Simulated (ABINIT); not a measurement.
# Beyond one shot: SnS2 (Berndtite-2T), part 2 of 3

Wanted: G0W0 and self-consistent gaps of SnS2 (Berndtite-2T), with the cost of the cycles.

ABINIT 10.8.3; PBE and many-body steps on it, plane waves. Known limits of the many-body steps: not at the basis limit; no spin-orbit coupling; coarse k mesh.

So far. Step 4 (G0W0): The gap on the mesh goes from 1.90 eV to 2.80 eV, a correction of +0.89 eV. Step 5 (QSGW, cycle 1): Against G0W0 in ABINIT (3×3×2 mesh, 126 bands, screening to 136.1 eV, Godby-Needs plasmon pole), the gap moves by +0.243 eV.

The database entry behind the starting cell differs from later determinations by our own check (c about 0.5 % short), so it need not match the best structure at ambient conditions.

## Step 6: Screening, 3×3×2 mesh, 126 bands, screening to 136.1 eV

This step: RPA screening on PBE, plane waves, norm-conserving pseudopotentials.

Contents of run.abi:

```
acell 3*1.0 Angstrom
rprim 
  3.639000000016 -0.000000000004 0.000000000000
  -1.819500000005 3.151466444388 0.000000000000
  0.000000000000 0.000000000000 5.868000000000
ntypat 2
znucl 50 16
natom 3
typat 1 2 2
xred 
  0.000000000000 0.000000000000 0.000000000000
  0.333333333333 0.666666666667 0.250000000000
  0.666666666667 0.333333333333 0.750000000000
pp_dirpath "pseudos"
pseudos "Sn.upf, S.upf"
ecut 38
ngkpt 3 3 2
nshiftk 1
shiftk 0 0 0
kptopt 1
chksymbreak 0
istwfk *1
occopt 1
irdwfk 1
optdriver 3
nband 126
ecuteps 5
inclvkb 2
awtr 1
symchi 1
gwcalctyp 28
mbpt_sciss 1.208 eV
nqptdm 1
qptdm 
  0 0 0
indata_prefix "in"
outdata_prefix "out"
tmpdata_prefix "tmp"
```

On the command line:

```bash
> OMP_NUM_THREADS=1 mpirun -n 4 abinit run.abi > log
```

The log of the run:

```text
.Version 10.8.3 of ABINIT. v10.8.2 released Aug 2026.

 Symmetries : space group P-3 m 1 (#164); Bravais hP (primitive hexag.)
[... echo of the input left out ...]
== DATASET  1 ==================================================================
-   mpi_nproc: 4, omp_nthreads: 1 (-1 if OMP is not activated)

--- !DatasetInfo
iteration_state: {dtset: 1, }
dimensions: {natom: 3, nkpt: 6, mband: 126, nsppol: 1, nspinor: 1, nspden: 1, mpw: 5155, }
cutoff_energies: {ecut:  38.0, pawecutdg:  -1.0, }
electrons: {nelect:   3.40000000E+01, charge:   0.00000000E+00, occopt:   1.00000000E+00, tsmear:   1.00000000E-02, }

 SCREENING: Calculation of the susceptibility and dielectric matrices

 Based on a program developped by R.W. Godby, V. Olevano, G. Onida, and L. Reining.
 Incorporated in ABINIT by V. Olevano, G.-M. Rignanese, and M. Torrent.
.Using double precision arithmetic ; gwpc =  8

[... cell and pseudopotentials left out ...]
--------------------------------------------------------------------------------

 ==== K-mesh for the wavefunctions ====
 Number of points in the irreducible wedge :     6
[... list of points left out ...]
 Together with 12 symmetry operations and time-reversal symmetry
 yields    18 points in the full Brillouin Zone.

 ==== Q-mesh for the screening function ====
 Number of points in the irreducible wedge :     6
[... list of points left out ...]
 Together with 12 symmetry operations and time-reversal symmetry
 yields    18 points in the full Brillouin Zone.

 setmesh: FFT mesh size selected  =    24x   24x   45
          total number of points  =        25920

 vcoul_init : cutoff-mode = AUXILIARY_FUNCTION
 q-points for optical limit:   1
     1)      0.000010    0.000020    0.000030

 Dielectric matrix will be calculated only for some
 selected q points provided by the user through the input variables
 nqptdm and qptdm

- screening: taking advantage of time-reversal symmetry
- Maximum band index for partially occupied states nbvw = 17
- Remaining bands to be divided among processors   nbcw = 109
- Number of bands treated by each node ~27

 rdqps: reading QP wavefunctions of the previous step
        looking for file in_QPS
 file not found, 1st iteration initialized with KS eigenelements

 screening : performing a first self-consistency
 update of the energies in W by a scissor operator
 applying a scissor operator of [eV] :   1.208

 Number of electrons calculated from density =   34.0000; Expected =   34.0000
 average of density, n =  0.074868
 r_s =    1.4719
 omega_plasma =   26.3939 [eV]

 calculating chi0 at frequencies [eV] :
  1    0.000000E+00    0.000000E+00
  2    0.000000E+00    2.639395E+01

--------------------------------------------------------------------------------
  q-point number  1        q = ( 0.000000, 0.000000, 0.000000) [r.l.u.]
--------------------------------------------------------------------------------
[... chi0 elements left out ...]
 For q-point:  0.000010 0.000020 0.000030
  dielectric constant =   8.8498
  dielectric constant without local fields =  10.1444

  Average fulfillment of the sum rule on Im[epsilon] for q-point    1 :     67.01  [%]
[... wings left out ...]
== END DATASET(S) ==============================================================
================================================================================

 -outvars: echo values of variables after computation  --------
           etotal      0.0000000000E+00
            nband         126
             nkpt           6
          spgroup         164
 [... the other variables as echoed above ...]

 Calculation completed.
```

The job ended after 11 s (4 MPI ranks of Arm Neoverse V1, shared host; peak memory 0.8 GiB; 42 s of CPU time).

This step gave:

```yaml
eps_infinity_with_local_fields_on_this_mesh_along_the_program_s_q_direction: 8.850
the_same_without_local_fields: 10.14
plasma_frequency: 26.39 eV
plane_waves_in_the_screening_matrix: 245
```

This screening uses the functional's bands under a rigid shift, the mean opening of the cycle before.

## Step 7: Screening, 3×3×2 mesh, 126 bands, screening to 136.1 eV

This step: RPA screening on PBE from quasiparticle energies and orbitals, plane waves, norm-conserving pseudopotentials.

run.abi, as its differences from that of step 6:

```diff
@@ -30,7 +30,11 @@
 symchi 1
+irdqps 1
 gwcalctyp 28
-mbpt_sciss 1.208 eV
-nqptdm 1
+nqptdm 5
 qptdm 
-  0 0 0
+  0.3333333333 0.0000000000 0.0000000000
+  0.3333333333 0.3333333333 0.0000000000
+  0.0000000000 0.0000000000 0.5000000000
+  0.3333333333 0.0000000000 0.5000000000
+  0.3333333333 0.3333333333 0.5000000000
 indata_prefix "in"
```

Contents of mrgscr.stdin:

```
2
merged
q0_SCR
out_SCR
1
```

On the command line:

```bash
> OMP_NUM_THREADS=1 mpirun -n 4 abinit run.abi > log; mrgscr < mrgscr.stdin
```

The log of the run:

```text
.Version 10.8.3 of ABINIT. v10.8.2 released Aug 2026.

 Symmetries : space group P-3 m 1 (#164); Bravais hP (primitive hexag.)
[... echo of the input left out ...]
== DATASET  1 ==================================================================
-   mpi_nproc: 4, omp_nthreads: 1 (-1 if OMP is not activated)

--- !DatasetInfo
iteration_state: {dtset: 1, }
dimensions: {natom: 3, nkpt: 6, mband: 126, nsppol: 1, nspinor: 1, nspden: 1, mpw: 5155, }
cutoff_energies: {ecut:  38.0, pawecutdg:  -1.0, }
[...]
q-point number  1        q = ( 0.333333, 0.000000, 0.000000) [r.l.u.]
--------------------------------------------------------------------------------
[... chi0 elements left out ...]
  Average fulfillment of the sum rule on Im[epsilon] for q-point    2 :     71.70  [%]

--------------------------------------------------------------------------------
  q-point number  2        q = ( 0.333333, 0.333333, 0.000000) [r.l.u.]
--------------------------------------------------------------------------------
[... chi0 elements left out ...]
  Average fulfillment of the sum rule on Im[epsilon] for q-point    3 :     68.73  [%]

 [... 3 further q-points ...]
```

It took 17 s on 4 MPI ranks; peak memory 0.77 GiB; 68 s of CPU time.

Numbers from this step:

```
plasma frequency                    : 26.39 eV
plane waves in the screening matrix : 245
```

This screening reads the quasiparticle levels of the cycle before.

## Step 8: QSGW, cycle 2

The corrected levels of the last cycle go back in.

This step: QSGW on PBE, plane waves, norm-conserving pseudopotentials.

run.abi, as its differences from that of step 7:

```diff
@@ -24,12 +24,10 @@
 irdwfk 1
-optdriver 3
+optdriver 4
 nband 126
-ecuteps 5
-inclvkb 2
-awtr 1
-symchi 1
-irdqps 1
 gwcalctyp 28
-nqptdm 5
-qptdm 
+ecutsigx 38
+symsigma 0
+nkptgw 6
+kptgw 
+  0.0000000000 0.0000000000 0.0000000000
   0.3333333333 0.0000000000 0.0000000000
@@ -39,2 +37,14 @@
   0.3333333333 0.3333333333 0.5000000000
+bdgw 
+  12 31
+  12 31
+  12 31
+  12 31
+  12 31
+  12 31
+ecuteps 5
+irdscr 1
+ppmodel 1
+irdqps 1
+rhoqpmix 0.3
 indata_prefix "in"
```

On the command line:

```bash
> OMP_NUM_THREADS=1 mpirun -n 4 abinit run.abi > log
```

The log of the run:

```text
.Version 10.8.3 of ABINIT. v10.8.2 released Aug 2026.

 Symmetries : space group P-3 m 1 (#164); Bravais hP (primitive hexag.)
[... echo of the input left out ...]
== DATASET  1 ==================================================================
-   mpi_nproc: 4, omp_nthreads: 1 (-1 if OMP is not activated)

--- !DatasetInfo
iteration_state: {dtset: 1, }
dimensions: {natom: 3, nkpt: 6, mband: 126, nsppol: 1, nspinor: 1, nspden: 1, mpw: 5155, }
cutoff_energies: {ecut:  38.0, pawecutdg:  -1.0, }
[...]
.  kptgw no:  4; Maximum DeltaE = (  -0.081  -0.000) for band index: 17
.  kptgw no:  5; Maximum DeltaE = (   0.074   0.000) for band index: 20
.  kptgw no:  6; Maximum DeltaE = (   0.072   0.007) for band index: 19

== END DATASET(S) ==============================================================
================================================================================

 -outvars: echo values of variables after computation  --------
           etotal      0.0000000000E+00
            nband         126
             nkpt           6
          spgroup         164
 [... the other variables as echoed above ...]

 Calculation completed.
```

It took 88 s on 4 MPI ranks; peak memory 1.3 GiB; 5.9 min of CPU time.

This step gave:

| Property | Result |
| --- | --- |
| quasiparticle gap on the mesh | 3.085 eV |
| gap of the density functional on the mesh | 1.903 eV |
| k of the valence top | 0, 0, 0 |
| k of the conduction bottom | 0.3333, 0, 0.5 |
| least direct quasiparticle gap on the computed points | 3.145 eV |

Against the cycle before, the gap moves by +0.046 eV.

## Step 9: Screening, 3×3×2 mesh, 126 bands, screening to 136.1 eV

This step: RPA screening on PBE, plane waves, norm-conserving pseudopotentials.

Contents of run.abi:

```
acell 3*1.0 Angstrom
rprim 
  3.639000000016 -0.000000000004 0.000000000000
  -1.819500000005 3.151466444388 0.000000000000
  0.000000000000 0.000000000000 5.868000000000
ntypat 2
znucl 50 16
natom 3
typat 1 2 2
xred 
  0.000000000000 0.000000000000 0.000000000000
  0.333333333333 0.666666666667 0.250000000000
  0.666666666667 0.333333333333 0.750000000000
pp_dirpath "pseudos"
pseudos "Sn.upf, S.upf"
ecut 38
ngkpt 3 3 2
nshiftk 1
shiftk 0 0 0
kptopt 1
chksymbreak 0
istwfk *1
occopt 1
irdwfk 1
optdriver 3
nband 126
ecuteps 5
inclvkb 2
awtr 1
symchi 1
gwcalctyp 28
mbpt_sciss 1.255 eV
nqptdm 1
qptdm 
  0 0 0
indata_prefix "in"
outdata_prefix "out"
tmpdata_prefix "tmp"
```

The log of the run:

```text
.Version 10.8.3 of ABINIT. v10.8.2 released Aug 2026.

 Symmetries : space group P-3 m 1 (#164); Bravais hP (primitive hexag.)
[... echo of the input left out ...]
== DATASET  1 ==================================================================
-   mpi_nproc: 4, omp_nthreads: 1 (-1 if OMP is not activated)

--- !DatasetInfo
iteration_state: {dtset: 1, }
dimensions: {natom: 3, nkpt: 6, mband: 126, nsppol: 1, nspinor: 1, nspden: 1, mpw: 5155, }
cutoff_energies: {ecut:  38.0, pawecutdg:  -1.0, }
[...]
[... chi0 elements left out ...]
 For q-point:  0.000010 0.000020 0.000030
  dielectric constant =   8.7867
  dielectric constant without local fields =  10.0668

  Average fulfillment of the sum rule on Im[epsilon] for q-point    1 :     67.12  [%]
[... wings left out ...]
== END DATASET(S) ==============================================================
================================================================================

 -outvars: echo values of variables after computation  --------
           etotal      0.0000000000E+00
            nband         126
             nkpt           6
          spgroup         164
 [... the other variables as echoed above ...]

 Calculation completed.
```

Elapsed: 11 s, on 4 MPI ranks; peak memory 0.8 GiB; 43 s of CPU time.

Numbers from this step:

| Item | Value |
| --- | --- |
| ε∞ with local fields, on this mesh, along the program's q direction | 8.787 |
| the same without local fields | 10.07 |
| plasma frequency | 26.39 eV |
| plane waves in the screening matrix | 245 |

This screening uses the functional's bands under a rigid shift, the mean opening of the cycle before.

## Step 10: Screening, 3×3×2 mesh, 126 bands, screening to 136.1 eV

This step: RPA screening on PBE from quasiparticle energies and orbitals, plane waves, norm-conserving pseudopotentials.

run.abi, as its differences from that of step 9:

```diff
@@ -30,7 +30,11 @@
 symchi 1
+irdqps 1
 gwcalctyp 28
-mbpt_sciss 1.255 eV
-nqptdm 1
+nqptdm 5
 qptdm 
-  0 0 0
+  0.3333333333 0.0000000000 0.0000000000
+  0.3333333333 0.3333333333 0.0000000000
+  0.0000000000 0.0000000000 0.5000000000
+  0.3333333333 0.0000000000 0.5000000000
+  0.3333333333 0.3333333333 0.5000000000
 indata_prefix "in"
```

mrgscr.stdin is that of step 7.

On the command line:

```bash
> OMP_NUM_THREADS=1 mpirun -n 4 abinit run.abi > log; mrgscr < mrgscr.stdin
```

The log of the run:

```text
.Version 10.8.3 of ABINIT. v10.8.2 released Aug 2026.

 Symmetries : space group P-3 m 1 (#164); Bravais hP (primitive hexag.)
[... echo of the input left out ...]
== DATASET  1 ==================================================================
-   mpi_nproc: 4, omp_nthreads: 1 (-1 if OMP is not activated)

--- !DatasetInfo
iteration_state: {dtset: 1, }
dimensions: {natom: 3, nkpt: 6, mband: 126, nsppol: 1, nspinor: 1, nspden: 1, mpw: 5155, }
cutoff_energies: {ecut:  38.0, pawecutdg:  -1.0, }
[...]
q-point number  1        q = ( 0.333333, 0.000000, 0.000000) [r.l.u.]
--------------------------------------------------------------------------------
[... chi0 elements left out ...]
  Average fulfillment of the sum rule on Im[epsilon] for q-point    2 :     72.04  [%]

--------------------------------------------------------------------------------
  q-point number  2        q = ( 0.333333, 0.333333, 0.000000) [r.l.u.]
--------------------------------------------------------------------------------
[... chi0 elements left out ...]
  Average fulfillment of the sum rule on Im[epsilon] for q-point    3 :     69.02  [%]

 [... 3 further q-points ...]
```

Elapsed: 17 s, on 4 MPI ranks; peak memory 0.77 GiB.

This step gave:

```yaml
plasma_frequency: 26.39 eV
plane_waves_in_the_screening_matrix: 245
```

This screening reads the quasiparticle levels of the cycle before.

## Step 11: QSGW, cycle 3

This step: QSGW on PBE, plane waves, norm-conserving pseudopotentials.

run.abi, as its differences from that of step 10:

```diff
@@ -24,12 +24,10 @@
 irdwfk 1
-optdriver 3
+optdriver 4
 nband 126
-ecuteps 5
-inclvkb 2
-awtr 1
-symchi 1
-irdqps 1
 gwcalctyp 28
-nqptdm 5
-qptdm 
+ecutsigx 38
+symsigma 0
+nkptgw 6
+kptgw 
+  0.0000000000 0.0000000000 0.0000000000
   0.3333333333 0.0000000000 0.0000000000
@@ -39,2 +37,14 @@
   0.3333333333 0.3333333333 0.5000000000
+bdgw 
+  12 31
+  12 31
+  12 31
+  12 31
+  12 31
+  12 31
+ecuteps 5
+irdscr 1
+ppmodel 1
+irdqps 1
+rhoqpmix 0.3
 indata_prefix "in"
```

On the command line:

```bash
> OMP_NUM_THREADS=1 mpirun -n 4 abinit run.abi > log
```

The log of the run:

```text
.Version 10.8.3 of ABINIT. v10.8.2 released Aug 2026.

 Symmetries : space group P-3 m 1 (#164); Bravais hP (primitive hexag.)
[... echo of the input left out ...]
== DATASET  1 ==================================================================
-   mpi_nproc: 4, omp_nthreads: 1 (-1 if OMP is not activated)

--- !DatasetInfo
iteration_state: {dtset: 1, }
dimensions: {natom: 3, nkpt: 6, mband: 126, nsppol: 1, nspinor: 1, nspden: 1, mpw: 5155, }
cutoff_energies: {ecut:  38.0, pawecutdg:  -1.0, }
[...]
.  kptgw no:  4; Maximum DeltaE = (  -0.012   0.000) for band index: 16
.  kptgw no:  5; Maximum DeltaE = (  -0.001  -0.000) for band index: 17
.  kptgw no:  6; Maximum DeltaE = (   0.016  -0.000) for band index: 20

== END DATASET(S) ==============================================================
================================================================================

 -outvars: echo values of variables after computation  --------
           etotal      0.0000000000E+00
            nband         126
             nkpt           6
          spgroup         164
 [... the other variables as echoed above ...]

 Calculation completed.
```

Run time: 88 s. Hardware: 4 MPI ranks; peak memory 1.3 GiB.

This step gave:

- quasiparticle gap on the mesh: 3.092 eV
- gap of the density functional on the mesh: 1.903 eV
- k of the valence top: 0, 0, 0
- k of the conduction bottom: 0.3333, 0, 0.5
- least direct quasiparticle gap on the computed points: 3.150 eV

Against the cycle before, the gap moves by +0.007 eV.

## Step 12: Screening, 3×3×2 mesh, 126 bands, screening to 136.1 eV

This step: RPA screening on PBE, plane waves, norm-conserving pseudopotentials.

Contents of run.abi:

```
acell 3*1.0 Angstrom
rprim 
  3.639000000016 -0.000000000004 0.000000000000
  -1.819500000005 3.151466444388 0.000000000000
  0.000000000000 0.000000000000 5.868000000000
ntypat 2
znucl 50 16
natom 3
typat 1 2 2
xred 
  0.000000000000 0.000000000000 0.000000000000
  0.333333333333 0.666666666667 0.250000000000
  0.666666666667 0.333333333333 0.750000000000
pp_dirpath "pseudos"
pseudos "Sn.upf, S.upf"
ecut 38
ngkpt 3 3 2
nshiftk 1
shiftk 0 0 0
kptopt 1
chksymbreak 0
istwfk *1
occopt 1
irdwfk 1
optdriver 3
nband 126
ecuteps 5
inclvkb 2
awtr 1
symchi 1
gwcalctyp 28
mbpt_sciss 1.262 eV
nqptdm 1
qptdm 
  0 0 0
indata_prefix "in"
outdata_prefix "out"
tmpdata_prefix "tmp"
```

The log of the run:

```text
.Version 10.8.3 of ABINIT. v10.8.2 released Aug 2026.

 Symmetries : space group P-3 m 1 (#164); Bravais hP (primitive hexag.)
[... echo of the input left out ...]
== DATASET  1 ==================================================================
-   mpi_nproc: 4, omp_nthreads: 1 (-1 if OMP is not activated)

--- !DatasetInfo
iteration_state: {dtset: 1, }
dimensions: {natom: 3, nkpt: 6, mband: 126, nsppol: 1, nspinor: 1, nspden: 1, mpw: 5155, }
cutoff_energies: {ecut:  38.0, pawecutdg:  -1.0, }
[...]
[... chi0 elements left out ...]
 For q-point:  0.000010 0.000020 0.000030
  dielectric constant =   8.7774
  dielectric constant without local fields =  10.0554

  Average fulfillment of the sum rule on Im[epsilon] for q-point    1 :     67.14  [%]
[... wings left out ...]
== END DATASET(S) ==============================================================
================================================================================

 -outvars: echo values of variables after computation  --------
           etotal      0.0000000000E+00
            nband         126
             nkpt           6
          spgroup         164
 [... the other variables as echoed above ...]

 Calculation completed.
```

Wall time 11 s (4 MPI ranks); peak memory 0.76 GiB.

Numbers from this step:

```
ε∞ with local fields, on this mesh, along the program's q direction : 8.777
the same without local fields                                       : 10.06
plasma frequency                                                    : 26.39 eV
plane waves in the screening matrix                                 : 245
```

This screening uses the functional's bands under a rigid shift, the mean opening of the cycle before.

## Step 13: Screening, 3×3×2 mesh, 126 bands, screening to 136.1 eV

This step: RPA screening on PBE from quasiparticle energies and orbitals, plane waves, norm-conserving pseudopotentials.

run.abi, as its differences from that of step 12:

```diff
@@ -30,7 +30,11 @@
 symchi 1
+irdqps 1
 gwcalctyp 28
-mbpt_sciss 1.262 eV
-nqptdm 1
+nqptdm 5
 qptdm 
-  0 0 0
+  0.3333333333 0.0000000000 0.0000000000
+  0.3333333333 0.3333333333 0.0000000000
+  0.0000000000 0.0000000000 0.5000000000
+  0.3333333333 0.0000000000 0.5000000000
+  0.3333333333 0.3333333333 0.5000000000
 indata_prefix "in"
```

mrgscr.stdin is that of step 10.

On the command line:

```bash
> OMP_NUM_THREADS=1 mpirun -n 4 abinit run.abi > log; mrgscr < mrgscr.stdin
```

The log of the run:

```text
.Version 10.8.3 of ABINIT. v10.8.2 released Aug 2026.

 Symmetries : space group P-3 m 1 (#164); Bravais hP (primitive hexag.)
[... echo of the input left out ...]
== DATASET  1 ==================================================================
-   mpi_nproc: 4, omp_nthreads: 1 (-1 if OMP is not activated)

--- !DatasetInfo
iteration_state: {dtset: 1, }
dimensions: {natom: 3, nkpt: 6, mband: 126, nsppol: 1, nspinor: 1, nspden: 1, mpw: 5155, }
cutoff_energies: {ecut:  38.0, pawecutdg:  -1.0, }
[...]
q-point number  1        q = ( 0.333333, 0.000000, 0.000000) [r.l.u.]
--------------------------------------------------------------------------------
[... chi0 elements left out ...]
  Average fulfillment of the sum rule on Im[epsilon] for q-point    2 :     72.06  [%]

--------------------------------------------------------------------------------
  q-point number  2        q = ( 0.333333, 0.333333, 0.000000) [r.l.u.]
--------------------------------------------------------------------------------
[... chi0 elements left out ...]
  Average fulfillment of the sum rule on Im[epsilon] for q-point    3 :     69.03  [%]

 [... 3 further q-points ...]
```

The job ended after 17 s (4 MPI ranks; peak memory 0.77 GiB; 68 s of CPU time).

This step gave:

* plasma frequency: 26.39 eV
* plane waves in the screening matrix: 245

This screening reads the quasiparticle levels of the cycle before.

[end of part 2 of 3]

[Paths, hosts, dates, memory and timing lines, banners, echoed tables and standing remarks are left out of the program output.]

[Logs are printed without paths, hosts, clocks, repeated set-up lines and the standing remarks that a program may print on its own settings, such as how far it seeks lower states.]

[Runs of the session that timed out or met a known fault of the program may be left out.]

[Hosts, paths, dates, database ids (printed as entryN), source tags and the programs' standing remarks are cut or masked in the printed files.]

[G0W0 gaps are taken among the corrected bands and points alone; a level outside them can change the order at an edge.]

[Where the unnamed code stands beside ABINIT at settings called matched, ABINIT's density can come from a denser mesh and the files from another edition; pairs whose starting gaps differed by over 0.03 eV were left out, so agreement reads better than it is.]
